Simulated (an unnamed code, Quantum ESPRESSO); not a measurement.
# BP (P6_3mc): Raman and infrared activity

Aim: Raman and infrared lines of BP (P6_3mc).

Program: Quantum ESPRESSO 8.0 development, patched. Level of theory: DFT LDA, scalar-relativistic, plane waves, PseudoDojo norm-conserving pseudopotentials. Results are calculated unless marked as measured.

This is a report of a sequence of runs, with most program output left out.

## Step 1: The structure

Symmetry: P6_3mc, No. 186, hexagonal system. Conventional cell: a = 3.188 Å, b = 3.188 Å, c = 5.290 Å, α = 90.00°, β = 90.00°, γ = 120.00°. Nearest to B lie 4 P at 1.96 to 1.98 Å. Nearest to P lie 4 B at 1.96 to 1.98 Å. Farther neighbours are not listed.

## Step 2: A probe with smearing

Before anything dear is run, a loose run with smearing shows whether this is a metal and how far the cell is from rest.

The input, probe.in:

```
&CONTROL
  calculation = 'scf'
  prefix      = 'x'
  outdir      = './tmp'
  pseudo_dir  = './pseudo'
  tprnfor     = .true.
  tstress     = .true.
  verbosity   = 'high'
/
&SYSTEM
  ibrav       = 0
  nat         = 4
  ntyp        = 2
  ecutwfc     = 76.0
  occupations = 'smearing'
  smearing    = 'gaussian'
  degauss     = 0.01
/
&ELECTRONS
  conv_thr         = 1.0d-07
  mixing_beta      = 0.7
  electron_maxstep = 100
/
ATOMIC_SPECIES
 B      10.8100  B.upf
 P      30.9738  P.upf
CELL_PARAMETERS angstrom
     3.188315640    0.000000000    0.000000000
    -1.594157820    2.761162340    0.000000000
     0.000000000    0.000000000    5.290073530
ATOMIC_POSITIONS crystal
 B      0.666666670   0.333333330   0.500407340
 B      0.333333330   0.666666670   0.000407340
 P      0.666666670   0.333333330   0.874592660
 P      0.333333330   0.666666670   0.374592660
K_POINTS automatic
 6 6 4 0 0 0
```

Launch:

```
OMP_NUM_THREADS=1 mpirun -n 8 pw.x -nk 8 -in probe.in > probe.out
```

Numbers from this step:

```yaml
volume_per_atom: 11.64 Å³
pressure: -4.984 GPa
gap_on_the_k_mesh: 0.9257 eV
```

A gap of 0.93 eV opens on this mesh, so the crystal is taken as an insulator; the start stands at -5.0 GPa.

## Step 3: Relaxation

Frequencies change by per cents with a per cent of volume, so the structure is first brought to rest at this level of theory.

The input, relax.in:

```
&CONTROL
  calculation   = 'vc-relax'
  prefix        = 'x'
  outdir        = './tmp'
  pseudo_dir    = './pseudo'
  tprnfor       = .true.
  tstress       = .true.
  forc_conv_thr = 2.0d-05
  etot_conv_thr = 1.0d-07
  nstep         = 40
/
&SYSTEM
  ibrav       = 0
  nat         = 4
  ntyp        = 2
  ecutwfc     = 76.0
  occupations = 'fixed'
  nbnd        = 10
/
&ELECTRONS
  conv_thr         = 1.0d-11
  mixing_beta      = 0.7
  electron_maxstep = 100
/
&IONS
/
&CELL
  press_conv_thr = 0.2
/
ATOMIC_SPECIES
 B      10.8100  B.upf
 P      30.9738  P.upf
CELL_PARAMETERS angstrom
     3.188315640    0.000000000    0.000000000
    -1.594157820    2.761162340    0.000000000
     0.000000000    0.000000000    5.290073530
ATOMIC_POSITIONS crystal
 B      0.666666670   0.333333330   0.500407340
 B      0.333333330   0.666666670   0.000407340
 P      0.666666670   0.333333330   0.874592660
 P      0.333333330   0.666666670   0.374592660
K_POINTS automatic
 12 12 6 0 0 0
```

Launch:

```
OMP_NUM_THREADS=1 mpirun -n 8 pw.x -nk 8 -in relax.in > relax.out
```

Relaxation path:

```
step  energy less that of the first step (eV)  largest force (eV/Å)  pressure (GPa)  volume (Å³)
   1                                   0.0000                0.0069           -5.08        46.57
   2                                  -0.0223                0.0128           -0.80        45.37
   3                                  -0.0228                0.0045            0.03        45.16
   4                                  -0.0228                0.0020            0.00        45.17
   5                                  -0.0228                0.0002            0.00        45.17
   6                                  -0.0224                0.0002           -0.01        45.17
```

```
conventional cell, symmetrised  before  after  change
                         a (Å)   3.188  3.156  -1.0 %
                         b (Å)   3.188  3.156  -1.0 %
                         c (Å)   5.290  5.237  -1.0 %
              volume (Å³/atom)   11.64  11.29  -3.0 %
```

Final coordinates:

```cif
data_structure
_symmetry_space_group_name_H-M 'P 1'
_symmetry_Int_Tables_number 1
_cell_length_a 3.1558
_cell_length_b 3.1558
_cell_length_c 5.2369
_cell_angle_alpha 90.000
_cell_angle_beta 90.000
_cell_angle_gamma 120.000
_cell_volume 45.17
loop_
_atom_site_label
_atom_site_type_symbol
_atom_site_fract_x
_atom_site_fract_y
_atom_site_fract_z
_atom_site_occupancy
B1 B 0.66667 0.33333 0.50047 1
B2 B 0.33333 0.66667 0.00047 1
P3 P 0.66667 0.33333 0.87453 1
P4 P 0.33333 0.66667 0.37453 1
```

The last row of the table of steps is pw.x's closing run on a basis chosen anew for the final cell, so its energy can jump.

Read from the output:

```
volume per atom   : 11.29 Å³
pressure          : -0.01433 GPa
gap on the k-mesh : 0.7945 eV
```

The volume changes by -3.0 % from the cell with which this run began.

## Step 4: Ground state

Perturbation theory inherits every error of the wavefunctions, so the threshold is set near the limit of the arithmetic. With a gap, occupations are fixed, which also allows the response to an electric field.

The input, scf.in:

```
&CONTROL
  calculation = 'scf'
  prefix      = 'x'
  outdir      = './tmp'
  pseudo_dir  = './pseudo'
  tprnfor     = .true.
  tstress     = .true.
/
&SYSTEM
  ibrav       = 0
  nat         = 4
  ntyp        = 2
  ecutwfc     = 76.0
  occupations = 'fixed'
  nbnd        = 10
/
&ELECTRONS
  conv_thr         = 1.0d-12
  mixing_beta      = 0.7
  electron_maxstep = 100
/
ATOMIC_SPECIES
 B      10.8100  B.upf
 P      30.9738  P.upf
CELL_PARAMETERS angstrom
     3.155773749    0.000000000    0.000000000
    -1.577886875    2.732980235    0.000000000
     0.000000000    0.000000000    5.236926280
ATOMIC_POSITIONS crystal
 B      0.666666667   0.333333333   0.500467463
 B      0.333333333   0.666666667   0.000467463
 P      0.666666667   0.333333333   0.874532537
 P      0.333333333   0.666666667   0.374532537
K_POINTS automatic
 12 12 6 0 0 0
```

Launch:

```
OMP_NUM_THREADS=1 mpirun -n 8 pw.x -nk 8 -in scf.in > scf.out
```

The cell stands at -0.014 GPa, close enough for phonons.

## Step 5: Zone-centre response

At q = 0 one unit cell holds all displacements; symmetry groups them into irreducible representations that are solved one by one. The response to a field gives ε∞ and the Born charges, which polar modes need. Third-order response adds the Raman tensors.

The input, ph.in:

```
phonons
&INPUTPH
  prefix = 'x'
  outdir = './tmp'
  fildyn = 'g.dyn'
  tr2_ph = 1.0d-18
  epsil  = .true.
  lraman = .true.
  elop   = .true.
/
0.000000000000 0.000000000000 0.000000000000
```

Launch:

```
OMP_NUM_THREADS=1 mpirun -n 8 ph.x -nk 8 -in ph.in > ph.out
```

Numbers from this step:

```
miss of the charge sum rule                                       : 0.007880 e
largest acoustic frequency at the zone centre before the sum rule : -0.59 cm⁻¹
highest optical zone-centre mode (no LO-TO term)                  : 818.1 cm⁻¹
lowest optical zone-centre mode                                   : 214.2 cm⁻¹
mean high-frequency dielectric constant                           : 9.114
largest Born charge in size (third of the trace)                  : 0.669 e
```

Born charge (rows field, columns displacement), before the sum rule (e), principal values of the symmetric part by kind of site:

```csv
atom,atoms with these values,low,middle,high,mean
B1,2,-0.6714,-0.6678,-0.6678,-0.6690
P3,2,0.6638,0.6638,0.6718,0.6665
```

In full for B1:

```
-0.6678  0.0000  0.0000
 0.0000 -0.6678  0.0000
 0.0000  0.0000 -0.6714
```

High-frequency dielectric tensor:

```
8.96 0.00 0.00
0.00 8.96 0.00
0.00 0.00 9.42
```

The acoustic modes at Γ come out as far as 0.6 cm⁻¹ from zero, where they should vanish, a small numerical error; the Born charges miss their sum rule by 0.0079 e, which is good.

## Step 6: Zone-centre analysis

A rigid shift of the crystal must cost nothing, but grids and finite bases break this; the acoustic sum rule is imposed before the matrix is diagonalised again. With Born charges the intensities follow, and the static dielectric tensor.

The input, dynmat.in:

```
&INPUT
  fildyn = 'g.dyn'
  asr    = 'crystal'
  fileig = 'dynmat.eig'
  lperm  = .true.
/
```

Launch:

```
dynmat.x -in dynmat.in > dynmat.out
```

This step gave:

| Quantity | Value |
| --- | --- |
| mean static dielectric constant | 9.297 |

Unit eigenvectors of the mass-weighted matrix after the sum rule; no LO-TO term. Modes at Γ, with each element's share of the kinetic energy:

```
mode  frequency (cm⁻¹)  symmetry  B %  P %
   1               0.0  acoustic   26   74
   2               0.0  acoustic   26   74
   3               0.0  acoustic   26   74
   4             214.2        E2   24   76
   5             214.2        E2   24   76
   6             519.8        B1    0  100
   7             775.6        B1  100    0
   8             780.1        E2   76   24
   9             780.1        E2   76   24
  10             807.5        A1   74   26
  11             818.1        E1   74   26
  12             818.1        E1   74   26
```

Displacements in mode 5 (214.2 cm⁻¹), the largest set to 1:
```
B1   0.31 -0.94  0.00
B2  -0.31  0.94  0.00
P3  -0.32  1.00  0.00
P4   0.32 -1.00  0.00
```

Displacements in mode 11 (818.1 cm⁻¹), the largest set to 1:
```
B1  -0.76  1.00  0.00
B2  -0.76  1.00  0.00
P3   0.26 -0.35  0.00
P4   0.26 -0.35  0.00
```

Degenerate modes summed, no LO-TO term. Infrared lines, with heights relative to the strongest:

| position (cm⁻¹) | lines merged | label | IR intensity, relative |
| --- | --- | --- | --- |
| 214 | 2 | E2 | 0.0 |
| 520 | 1 | B1 | 0.0 |
| 776 | 1 | B1 | 0.0 |
| 780 | 2 | E2 | 0.0 |
| 808 | 1 | A1 | 51 |
| 818 | 2 | E1 | 100 |

Degenerate modes summed. Raman lines, with heights relative to the strongest:

```
position (cm⁻¹)  lines merged  label  Raman activity, relative
            214             2     E2                       0.7
            520             1     B1                       0.0
            776             1     B1                       0.0
            780             2     E2                        41
            808             1     A1                       100
            818             2     E1                        28
```

Static dielectric tensor (ions relaxed, fixed cell):

```
9.14 0.00 0.00
0.00 9.14 0.00
0.00 0.00 9.61
```

The rule moves no optical mode by more than 0.1 cm⁻¹.

## Step 7: Sum rules set otherwise: a sum rule for molecules or wires on a crystal

This rule also removes rotations, which suits molecules and not a crystal; it is tried to see the harm.

The input, dynmat.in:

```
&INPUT
  fildyn = 'g.dyn'
  asr    = 'zero-dim'
  fileig = 'dynmat.eig'
  lperm  = .true.
/
```

Launch:

```
dynmat.x -in dynmat.in > dynmat.out
```

The run ended normally, but on settings that are not sound.

The fault: a sum rule for molecules or wires on a crystal; 3 optical modes are projected out to zero frequency, as if they were rotations.

For a crystal the rule has to be 'simple' or 'crystal'.

Zone-centre frequencies as printed; negative means imaginary. Modes:

```csv
mode,frequency (cm⁻¹)
1,0
2,0
3,0
4,0
5,0
6,0
7,228.7
8,245.6
9,554.5
10,781.4
11,807.5
12,807.6
```

## Step 8: Sum rules set otherwise (asr simple)

The rule can be imposed in more than one way; the choices should agree where the raw error is small.

The input, dynmat.in:

```
&INPUT
  fildyn = 'g.dyn'
  asr    = 'simple'
  fileig = 'dynmat.eig'
  lperm  = .true.
/
```

Launch:

```
dynmat.x -in dynmat.in > dynmat.out
```

Zone-centre frequencies as printed; negative means imaginary. Modes:

```csv
mode,frequency (cm⁻¹)
1,0
2,0
3,0
4,214.2
5,214.2
6,519.8
7,775.6
8,780.1
9,780.1
10,807.5
11,818.1
12,818.1
```

Against the first rule no mode moves by more than 0.1 cm⁻¹.

## Step 9: The LO-TO splitting (1 0 0)

A longitudinal polar mode sets up a macroscopic field that stiffens it; the term hangs on the direction from which q goes to zero.

The input, dynmat.in:

```
&INPUT
  fildyn = 'g.dyn'
  asr    = 'crystal'
  fileig = 'dynmat.eig'
  q(1)   = 1.0
  q(2)   = 0.0
  q(3)   = 0.0
/
```

Launch:

```
dynmat.x -in dynmat.in > dynmat.out
```

Read from the output:

```yaml
highest_mode_moved_by_the_lo_to_term: 826.3 cm⁻¹
```

Zone-centre frequencies as printed; negative means imaginary. Modes:

| mode | frequency (cm⁻¹) |
| --- | --- |
| 1 | 0 |
| 2 | 0 |
| 3 | 0 |
| 4 | 214.2 |
| 5 | 214.2 |
| 6 | 519.8 |
| 7 | 775.6 |
| 8 | 780.1 |
| 9 | 780.1 |
| 10 | 807.5 |
| 11 | 818.1 |
| 12 | 826.3 |

The field moves one mode, from 818 to 826 cm⁻¹; the others stay.

## Step 10: Modes along a direction of q (0 0 1)

The input, dynmat.in:

```
&INPUT
  fildyn = 'g.dyn'
  asr    = 'crystal'
  fileig = 'dynmat.eig'
  q(1)   = 0.0
  q(2)   = 0.0
  q(3)   = 1.0
/
```

Launch:

```
dynmat.x -in dynmat.in > dynmat.out
```

Numbers from this step:

```yaml
highest_mode_moved_by_the_lo_to_term: 815.5 cm⁻¹
```

Zone-centre frequencies as printed; negative means imaginary. Modes:

```csv
mode,frequency (cm⁻¹)
1,0
2,0
3,0
4,214.2
5,214.2
6,519.8
7,775.6
8,780.1
9,780.1
10,815.5
11,818.1
12,818.1
```

The field moves one mode, from 808 to 816 cm⁻¹; the others stay.

## Step 11: The LO-TO splitting (1 1 1)

The input, dynmat.in:

```
&INPUT
  fildyn = 'g.dyn'
  asr    = 'crystal'
  fileig = 'dynmat.eig'
  q(1)   = 1.0
  q(2)   = 1.0
  q(3)   = 1.0
/
```

Launch:

```
dynmat.x -in dynmat.in > dynmat.out
```

Read from the output:

```
highest mode moved by the LO-TO term : 824.5 cm⁻¹
```

Zone-centre frequencies as printed; negative means imaginary. Modes:

```csv
mode,frequency (cm⁻¹)
1,0
2,0
3,0
4,214.2
5,214.2
6,519.8
7,775.6
8,780.1
9,780.1
10,809.2
11,818.1
12,824.5
```

The field moves 2 modes; the highest of them now lies at 824 cm⁻¹, where the highest that moved away lay at 818.

## Step 12: The same in the unnamed code

A second program on the same cell, potentials, cutoff and meshes tests the implementation of the phonon response, not its convergence. Its field response is summed in its own way. Its k mesh is centred on Γ.

This step: DFT LDA, scalar-relativistic, plane waves, PseudoDojo norm-conserving pseudopotentials (unnamed code).

The input, input.yaml:

```yaml
crystal:
  lattice:
    - [3.1557737494, 0.0, 0.0]
    - [-1.577886875, 2.7329802355, 0.0]
    - [0.0, 0.0, 5.23692628]
  atoms:
    - { symbol: B, position: [0.6666666667, 0.3333333333, 0.5004674633] }
    - { symbol: B, position: [0.3333333333, 0.6666666667, 0.0004674633] }
    - { symbol: P, position: [0.6666666667, 0.3333333333, 0.8745325367] }
    - { symbol: P, position: [0.3333333333, 0.6666666667, 0.3745325367] }
kpoints:
  mp_grid: { grid: [12, 12, 6] }
hamiltonian:
  xc: lda
  pseudopotentials: { kind: nc, accuracy: standard }
scf:
  occupations: { method: fixed }
output:
  eigenvalues: true
basis:
  ecutwfc: 1034.033
phonons:
  method: dfpt
  dielectric: true
  rigid_motions: translations
  raman: true
```

Launch:

```
dft run input.yaml --threads 8 --pin off --max-ram 16384MiB --backend cpu --events-out ev --progress --plain --runs-dir out
```

Elapsed: 1.9 min, on 8 threads; peak memory 2.2 GiB; 12 min of CPU time.

This step gave:

```
sum-rule residual before enforcement             : 1.50e-4 eV/Å²
miss of the charge sum rule                      : 0.06915 e
estimated error of the dielectric tensor         : 0.1340
estimated error of the Born charges              : 0.03157 e
mean high-frequency dielectric constant          : 9.139
largest Born charge in size (third of the trace) : 0.6673 e
mean static dielectric constant                  : 9.321
highest mode moved by the LO-TO term             : 826.3 cm⁻¹
```

Transverse modes. Lines of the infrared spectrum (strongest = 100):

| position (cm⁻¹) | label | IR intensity ((D/Å)²/amu), degenerate modes summed, relative |
| --- | --- | --- |
| 214 | E2 | 0.0 |
| 520 | B1 | 0.0 |
| 776 | B1 | 0.0 |
| 780 | E2 | 0.0 |
| 808 | A1 | 51 |
| 818 | E1 | 100 |

Activity x (w_L - w)^4 (n + 1)/w, 532 nm, 300 K. Raman lines, with heights relative to the strongest:

```csv
position (cm⁻¹),label,"Stokes intensity, strongest 100"
214,E2,3.9
520,B1,0.0
776,B1,0.0
780,E2,38
808,A1,100
818,E1,25
```

The log warns that the force constants on this k mesh are to be taken as unconverged.

## Step 13: Side by side: QE PseudoDojo and the unnamed code, PseudoDojo

Worked out from the results:

* root-mean-square difference: 0 cm⁻¹
* largest difference: 0.01 cm⁻¹

Frequencies side by side, by row:

| q (reciprocal lattice) | mode | QE PseudoDojo (cm⁻¹) | unnamed code, PseudoDojo (cm⁻¹) |
| --- | --- | --- | --- |
| 0 0 0 | 1 | 0 | 0 |
| 0 0 0 | 2 | 0 | 0 |
| 0 0 0 | 3 | 0 | 0 |
| 0 0 0 | 4 | 214.2 | 214.2 |
| 0 0 0 | 5 | 214.2 | 214.2 |
| 0 0 0 | 6 | 519.8 | 519.8 |
| 0 0 0 | 7 | 775.6 | 775.6 |
| 0 0 0 | 8 | 780.1 | 780.1 |
| 0 0 0 | 9 | 780.1 | 780.1 |
| 0 0 0 | 10 | 807.5 | 807.5 |
| 0 0 0 | 11 | 818.1 | 818.1 |
| 0 0 0 | 12 | 818.1 | 818.1 |

The two runs side by side. Further quantities:

```
                                                                               quantity  QE PseudoDojo  unnamed, PseudoDojo
                                                                                mean ε∞          9.114               9.139
largest Born charge in size (e; the first before, the second after the charge sum rule)          0.669               0.667
                                                       summed IR intensity ((D/Å)²/amu)          7.702               7.692
                                                         summed Raman activity (Å⁴/amu)          861.6               933.4
```

At the zone centre the largest difference (acoustic modes at Γ apart) is 0.001 % of the highest mode; the summed Raman activity differs by 7.7 %.

## Step 14: What came out

* space group after relaxation: P6_3mc
* volume per atom: 11.3 Å³
* gap on the k-mesh: 0.794 eV
* highest optical zone-centre mode (no LO-TO term): 818.1 cm⁻¹
* lowest optical zone-centre mode: 214.2 cm⁻¹
* highest mode moved by the LO-TO term (probably not converged in the k mesh): 826.3 cm⁻¹
* mean high-frequency dielectric constant (probably not converged in the k mesh): 9.11
* largest Born charge in size (third of the trace) (probably not converged in the k mesh): 0.669 e
* mean static dielectric constant (probably not converged in the k mesh): 9.30
* imaginary optical modes at the zone centre (no q mesh in this session): none
* largest difference from the unnamed code, PseudoDojo: 0.01 cm⁻¹

What this shows: The largest Raman activity of BP (P6_3mc) lies at 808 cm⁻¹ and the strongest infrared line at 818 cm⁻¹ (transverse modes). At the LDA level the optical modes of BP (P6_3mc) at the zone centre (no LO-TO term) run from 214 to 818 cm⁻¹. Along the directions run, the highest mode that the macroscopic field moves lies at 826 cm⁻¹. Lattice motion raises the mean dielectric constant from 9.114 to 9.297. The Raman intensities rest on static tensors of the transverse modes; green light lies near or above this gap, where resonance changes them. ε∞, the Born charges and what follows from them are probably not converged in the k mesh. Of the 9 optical modes, 4 are Raman active alone, 2 are silent and 3 are both infrared and Raman active. QE PseudoDojo and the unnamed code, PseudoDojo agree to 0.01 cm⁻¹ (0.001 % of the highest mode compared) on all solved modes but the acoustic ones at Γ, without the LO-TO term. These are harmonic frequencies at zero temperature: anharmonic shifts and linewidths and thermal expansion are left out. The unnamed code's log warns that force constants on this k mesh are to be taken as unconverged, an error that the frequencies of both programs share. The build is a development version in which the Raman tensors of release 7.5 are mended; dynmat.x leaves out the electro-optic term of LO lines. The structure comes from a database and need not be the phase that is stable at ambient conditions.

[Host names and launcher messages were left out of these logs when they were recorded.]

[Logs are printed without paths, hosts, clocks, repeated set-up lines and the standing remarks that a program may print on its own settings, such as how far it seeks lower states.]

[Hosts, paths, dates, database ids (printed as entryN), source tags and the programs' standing remarks are cut or masked in the printed files.]
